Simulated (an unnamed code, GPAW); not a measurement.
# MoS3 (model structure): convergence and level of theory in optics, part 2 of 2

Settings are changed, step by step, from a base run on MoS3 (model structure). The cell was made here by substitution or stacking, whether or not such a phase is known. It was built so: All O replaced by S and W replaced by Mo in the Pm-3m structure of WO3. The cell is first relaxed with the unnamed code.

GPAW 26.7.0; DFT, PBE, plane-wave PAW (GPAW data sets), scalar-relativistic, RPA, optical limit.

So far. Step 3 (Ground state): There are states at the Fermi level within the smearing, so the occupations stay smeared and the carriers get a Drude term. Step 6 (Fewer bands): The most distinct maxima of the Im ε (base run) lie at 0.68 and 1.21 eV, the highest at 1.21 eV.

## Step 8: ALDA kernel

The adiabatic LDA kernel adds short-range exchange and correlation to the response; in crystals it binds no excitons.

This step: DFT, PBE, plane-wave PAW (GPAW data sets), scalar-relativistic, linear-response TDDFT with the ALDA kernel, optical limit (GPAW 26.7.0).

Contents of df.py:

```python
from gpaw.response.df import DielectricFunction

df = DielectricFunction('full.gpw', frequencies={'type': 'nonlinear', 'domega0': 0.03, 'omega2': 8},
                        ecut=30,
                        eta=0.05,
                        nbands=65,
                        rate=0.03,
                        txt='df.txt')
for direction in ['x']:
    df.get_dielectric_function(xc='ALDA', direction=direction, filename=f'df_{direction}.csv')
```

Launch:

```bash
$ OMP_NUM_THREADS=1 python df.py
```

Log:

```text
Using integrator: PointIntegrator
NonLinearFrequencyDescriptor(from 0.000 to 93.938 eV, 535 points)
Nonperiodic BCs:  [False False False]
Using integrator: PointIntegrator
NonLinearFrequencyDescriptor(from 0.000 to 93.938 eV, 535 points)
Nonperiodic BCs:  [False False False]
Using integrator: PointIntegrator

Calculating chi0 body with:
    Ground state adapter containing:
    Number of spins: 1
    Number of kpoints: 512
    Number of irreducible kpoints: 35
    Number of completely occupied states: 13
    Number of partially occupied states: 21

[...]
Integral kind: spectral function wings

Calculating drude chi0 with:
    Number of frequency points:535
    Plasma frequency decay rate: 0.03 eV

    Ground state adapter containing:
    Number of spins: 1
    Number of kpoints: 512
    Number of irreducible kpoints: 35
    Number of completely occupied states: 13
    Number of partially occupied states: 21

Symmetries of q_c:
    Direct symmetries (Uq -> q): 48
    Indirect symmetries (TUq -> q): 0
In total 48 allowed symmetries.

35 groups of equivalent kpoints. 93.1640625% reduction.

Integral kind: intraband
Plasma frequency:
[[3.+0.j 0.+0.j 0.+0.j]
 [0.+0.j 3.+0.j 0.+0.j]
 [0.+0.j 0.+0.j 3.+0.j]]
```

Read-outs, printed or worked out from the files:

* centre of weight of the strongest loss peak in the window: 21.40 eV

The Im ε has structure finer than the step of the table below, so its rows give means over 0.5 eV, whole bins alone (the curve runs from 0.305 to 25.0 eV). Peaks (eV: height): base run 0.68: 23.2, 1.21: 69.5; ALDA kernel 0.68: 23.4, 1.21: 70.0.

The runs together. Im ε against photon energy; means over each step:

| photon energy (eV) | base run | ALDA kernel |
| --- | --- | --- |
| 1.0 | 29.2 | 29.6 |
| 1.5 | 26.2 | 26.2 |
| 2.0 | 4.88 | 4.88 |
| 2.5 | 2.14 | 2.17 |
| 3.0 | 4.52 | 4.54 |
| 3.5 | 4.46 | 4.38 |
| 4.0 | 6.15 | 6.06 |
| 4.5 | 4.42 | 4.22 |
| 5.0 | 3.89 | 3.76 |
| 5.5 | 2.71 | 2.62 |
| 6.0 | 2.82 | 2.72 |
| 6.5 | 1.23 | 1.21 |
| 7.0 | 1.28 | 1.24 |
| 7.5 | 1.47 | 1.37 |
| 8.0 | 1.47 | 1.46 |
| 8.5 | 2.36 | 2.34 |
| 9.0 | 2.31 | 2.30 |
| 9.5 | 2.62 | 2.88 |
| 10.0 | 2.19 | 2.37 |
| 10.5 | 1.85 | 2.15 |
| 11.0 | 1.84 | 2.22 |
| 11.5 | 1.55 | 1.74 |
| 12.0 | 1.20 | 1.59 |
| 12.5 | 1.03 | 1.49 |
| 13.0 | 1.06 | 1.48 |
| 13.5 | 1.14 | 1.77 |
| 14.0 | 1.19 | 1.54 |
| 14.5 | 1.05 | 1.44 |
| 15.0 | 1.15 | 1.50 |
| 15.5 | 1.07 | 1.39 |
| 16.0 | 1.19 | 1.52 |
| 16.5 | 1.08 | 1.26 |
| 17.0 | 1.02 | 1.14 |
| 17.5 | 0.851 | 1.03 |
| 18.0 | 0.873 | 1.05 |
| 18.5 | 0.906 | 0.966 |
| 19.0 | 0.917 | 0.908 |
| 19.5 | 0.846 | 0.662 |
| 20.0 | 0.628 | 0.534 |
| 20.5 | 0.584 | 0.478 |
| 21.0 | 0.567 | 0.406 |
| 21.5 | 0.527 | 0.332 |
| 22.0 | 0.489 | 0.269 |
| 22.5 | 0.352 | 0.197 |
| 23.0 | 0.295 | 0.185 |
| 23.5 | 0.255 | 0.186 |
| 24.0 | 0.316 | 0.250 |
| 24.5 | 0.309 | 0.217 |

The centre of weight of the strongest loss peak goes from 21.5 to 21.4 eV.

## Step 9: Tetrahedron sum

Tetrahedron integration interpolates energies linearly between mesh points.

This step: DFT, PBE, plane-wave PAW (GPAW data sets), scalar-relativistic, RPA, optical limit (GPAW 26.7.0).

df.py: that of step 8 with these lines changed.

```diff
@@ -6,2 +6,3 @@
                         nbands=65,
+                        integrationmode='tetrahedron integration',
                         rate=0.03,
@@ -9,2 +10,2 @@
 for direction in ['x']:
-    df.get_dielectric_function(xc='ALDA', direction=direction, filename=f'df_{direction}.csv')
+    df.get_dielectric_function(xc='RPA', direction=direction, filename=f'df_{direction}.csv')
```

Launch:

```bash
$ OMP_NUM_THREADS=1 python df.py
```

Log:

```text
Using integrator: TetrahedronIntegrator
NonLinearFrequencyDescriptor(from 0.000 to 93.938 eV, 535 points)
Nonperiodic BCs:  [False False False]
Using integrator: TetrahedronIntegrator
NonLinearFrequencyDescriptor(from 0.000 to 93.938 eV, 535 points)
Nonperiodic BCs:  [False False False]
Using integrator: TetrahedronIntegrator

Calculating chi0 body with:
    Ground state adapter containing:
    Number of spins: 1
    Number of kpoints: 512
    Number of irreducible kpoints: 35
    Number of completely occupied states: 13
    Number of partially occupied states: 21

[...]
In total 48 allowed symmetries.

35 groups of equivalent kpoints. 93.1640625% reduction.

Calculating drude chi0 with:
    Number of frequency points:535
    Plasma frequency decay rate: 0.03 eV

    Ground state adapter containing:
    Number of spins: 1
    Number of kpoints: 512
    Number of irreducible kpoints: 35
    Number of completely occupied states: 13
    Number of partially occupied states: 21

Symmetries of q_c:
    Direct symmetries (Uq -> q): 48
    Indirect symmetries (TUq -> q): 0
In total 48 allowed symmetries.

35 groups of equivalent kpoints. 93.1640625% reduction.

Plasma frequency:
[[3.97+0.j 0.  +0.j 0.  +0.j]
 [0.  +0.j 3.97+0.j 0.  +0.j]
 [0.  +0.j 0.  +0.j 3.97+0.j]]
```

This step gave:

- centre of weight of the strongest loss peak in the window: 21.63 eV

The tetrahedron sum gives smoother curves; where it departs from the point sum, at least one of the two isn't converged on this mesh.

The Im ε has structure finer than the step of the table below, so its rows give means over 1 eV, whole bins alone (the curve runs from 0.305 to 25.0 eV). Peaks (eV: height): base run 0.7: 23.2, 1.2: 69.5; tetrahedron sum 1.2: 49.5.

The runs together. The Im ε by photon energy; means over each step:

| photon energy (eV) | base run | tetrahedron sum |
| --- | --- | --- |
| 1 | 26.6 | 26.6 |
| 2 | 7.96 | 11.2 |
| 3 | 3.69 | 2.95 |
| 4 | 5.63 | 5.03 |
| 5 | 3.45 | 4.56 |
| 6 | 2.59 | 2.23 |
| 7 | 1.24 | 1.55 |
| 8 | 1.74 | 1.87 |
| 9 | 2.44 | 2.45 |
| 10 | 2.14 | 2.24 |
| 11 | 1.80 | 1.81 |
| 12 | 1.20 | 1.24 |
| 13 | 1.06 | 1.09 |
| 14 | 1.16 | 1.17 |
| 15 | 1.12 | 1.12 |
| 16 | 1.13 | 1.12 |
| 17 | 0.985 | 0.979 |
| 18 | 0.871 | 0.871 |
| 19 | 0.920 | 0.923 |
| 20 | 0.657 | 0.658 |
| 21 | 0.563 | 0.568 |
| 22 | 0.462 | 0.468 |
| 23 | 0.293 | 0.291 |
| 24 | 0.300 | 0.297 |

The centre of weight of the strongest loss peak goes from 21.5 to 21.6 eV.

## Step 10: What came out

| Item | Value |
| --- | --- |
| centre of weight of the strongest loss peak in the window, first axis | 21.5 eV |

**Reading.** The centre of weight of the loss peak changes by under 1 % in “ALDA kernel” and “tetrahedron sum”. The carriers' damping of 0.03 eV is typed, not computed; it shapes the response at the lowest energies. The run has no spin polarisation; magnetic order or correlation, untested here, could change the spectrum. In this version of GPAW the matrix elements of the optical limit are incomplete, which can lower ε − 1 by up to a tenth where first-row anions or d states rule, and shift it by more in d metals. GPAW's carrier term has the form −ωp²/(ω + i·rate)², which damps like twice the rate and fails at low energy, so the curves leave the lowest energies out. In the base run the sum runs over mesh points 0.17 Å⁻¹ apart with no interpolation, so peaks are partly noise of the mesh, and the Drude plasma energy, a sum over the Fermi surface, isn't converged.

[Machine, clock and banner lines and Python warnings are left out of the logs.]

[Logs are printed without paths, hosts, clocks, repeated set-up lines and the standing remarks that a program may print on its own settings, such as how far it seeks lower states.]

[Hosts, paths, dates, database ids (printed as entryN), source tags and the programs' standing remarks are cut or masked in the printed files.]
